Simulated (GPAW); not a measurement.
Computed S K edges (GPAW, LDA, excited-electron core hole (neutral cell), supercells with 5.3 to 6.6 Å between holes, Gaussian full width 0.9 eV up to 4 eV, rising linearly to 3.5 eV at 25 eV, without spin-orbit coupling) of these absorbers are given in random order:
A. In2Co3S2 (R-3m): 3 Co at 2.17 Å (pyramidal, site symmetry 3m)
B. Cu2GeS3 (Cc): 1 Cu at 2.30 Å, 1 Cu at 2.31 Å, 1 Ge at 2.32 Å and 1 Ge at 2.35 Å (tetrahedral, site symmetry 1)
C. TaS2 (R-3m): 3 Ta at 2.45 Å (pyramidal, site symmetry 3m)

Energy from 2456.7 eV of photon energy (total-energy differences, less 16.8 eV, the free-atom term for the hole's spin; none where the hole was spin-polarised); mean of 1 over the first 20 eV. In the free atom LDA prices this hole about 9 eV below PBE, which is itself good to a few eV.

```csv
E (eV),spectrum 1,spectrum 2,spectrum 3
-2.00,0.00,0.00,0.00
-1.25,0.00,0.00,0.00
-0.50,0.00,0.01,0.09
0.25,0.01,0.59,0.76
1.00,0.73,1.52,1.11
1.75,2.10,1.02,0.81
2.50,0.46,1.29,0.69
3.25,0.87,1.19,1.49
4.00,1.49,1.50,1.27
4.75,1.27,1.36,1.03
5.50,1.50,0.68,0.92
6.25,1.45,0.49,1.20
7.00,1.27,0.62,1.02
7.75,1.25,0.89,0.96
8.50,1.12,1.02,1.19
9.25,0.97,1.01,1.30
10.00,0.91,0.92,1.33
10.75,0.82,0.88,1.35
11.50,0.69,0.82,1.26
12.25,0.58,0.81,1.00
13.00,0.60,0.87,0.77
13.75,0.71,1.03,0.68
14.50,0.86,1.17,0.69
15.25,0.97,1.18,0.77
16.00,1.00,1.10,0.87
16.75,1.01,1.02,0.91
17.50,1.00,0.96,0.88
18.25,0.94,0.91,0.86
19.00,0.86,0.89,0.86
19.75,0.79,0.91,0.89
20.50,0.74,0.93,0.92
21.25,0.71,0.94,0.95
22.00,0.70,0.97,0.95
22.75,0.69,0.98,0.91
23.50,0.71,0.96,0.84
24.25,0.73,0.91,0.76
25.00,0.74,0.83,0.70
25.75,0.74,0.77,0.68
26.50,0.74,0.73,0.69
27.25,0.75,0.69,0.72
28.00,0.79,0.66,0.76
28.75,0.86,0.64,0.80
29.50,0.94,0.64,0.85
30.25,1.00,0.66,0.91
31.00,1.03,0.70,0.97
31.75,1.01,0.75,1.03
```

The database entry behind the starting cell has ideal inner coordinates that were not refined, so it need not match the best structure at ambient conditions.

Q: Which spectrum belongs to which crystal?

Spectrum 1 is B (rising edge 2457.7 eV, maxima 0.3 eV (2.18) and 4.4 eV (1.53) above its zero). Spectrum 2 is A (rising edge 2457.0 eV, maxima 0.5 eV (1.54) and 3.9 eV (1.68) above its zero). Spectrum 3 is C (rising edge 2456.9 eV, maxima 0.9 eV (1.13), 3.5 eV (1.68) and 10.7 eV (1.35) above its zero). After the best relative shift (up to 4 eV allowed) the most alike pair, TaS2 (R-3m) and In2Co3S2 (R-3m), differs by 31 % r.m.s., the least alike, TaS2 (R-3m) and Cu2GeS3 (Cc), by 33 %. Between 0 and 20 eV on the axis shown, these two part most near 1.6 eV, where Cu2GeS3 (Cc) is higher by 1.3. The rising edges span 0.8 eV, lowest for TaS2 (R-3m).

The hole lies in one spin channel, while the script sums the empty states of both and takes the lower zero; where the two channels are split, this blurs and shifts the curve. The starting moments shrank to 0.00 μB or less, so this is hardly a magnetic state. Lifetime broadening is put in by hand, and intensities beyond about 20 eV depend on it. Meshes are coarse enough for small ripples in In2Co3S2 (R-3m) and Cu2GeS3 (Cc). An odd electron count makes a spin-paired run metallic (right for a metal, not for a magnetic or distorted insulator) in TaS2 (R-3m). Some cells keep the holes under 6.5 Å apart, so shapes are probably not fully converged. Cu2GeS3 (Cc) has several inequivalent sites of the absorber; only the listed one is shown, while a measurement adds them all. The structures are entries of the Crystallography Open Database and the Materials Project (computed), used as given.

Measured cost of this study's runs, whether or not they are used above (GPAW), on shared hosts:

| run | level | formula | atoms | k-mesh | cutoff | spectrum's k-mesh | empty bands | core hole | hardware | runs | wall time |
| --- | --- | --- | --- | --- | --- | --- | --- | --- | --- | --- | --- |
| SCF | LDA | TaS2 | 3 | 9×9×9 | 430 eV | – | – | – | 4 MPI ranks of Arm Neoverse V2 | 1 | 39 s |
| SCF | LDA | TaS2 | 12 | 5×5×5 | 430 eV | – | – | – | 4 MPI ranks of Arm Neoverse V2 | 1 | 92 s |
| core-level spectrum | LDA | TaS2 | 12 | 5×5×5 | 430 eV | 6×6×6 | 161 | XCH | 4 MPI ranks of Arm Neoverse V2 | 1 | 11 min |
| SCF | LDA | TaS2 | 12 | 5×5×5 | 600 eV | – | – | – | 4 MPI ranks of Arm Neoverse V2 | 1 | 2.6 min |
| SCF | LDA | Cu2GeS3 | 12 | 3×3×3 | 430 eV | – | – | – | 4 MPI ranks of Arm Neoverse V2 | 2 | 22 to 24 s each |
| core-level spectrum | LDA | Cu2GeS3 | 12 | 3×3×3 | 430 eV | 4×4×4 | 133 | XCH | 4 MPI ranks of Arm Neoverse V2 | 1 | 3 min |
| SCF | LDA, spin-polarised | In2Co3S2 | 7 | 4×4×4 | 430 eV | – | – | – | 2 MPI ranks of Arm Neoverse V2 | 2 | 63 to 89 s each |
| core-level spectrum | LDA, spin-polarised | In2Co3S2 | 7 | 4×4×4 | 430 eV | 5×5×5 | 84 | XCH | 2 MPI ranks of Arm Neoverse V2 | 1 | 8.8 min |

[Logs are printed without paths, hosts, clocks, repeated set-up lines and the standing remarks that a program may print on its own settings, such as how far it seeks lower states.]

[Hosts, paths, dates, database ids (printed as entryN), source tags and the programs' standing remarks are cut or masked in the printed files.]
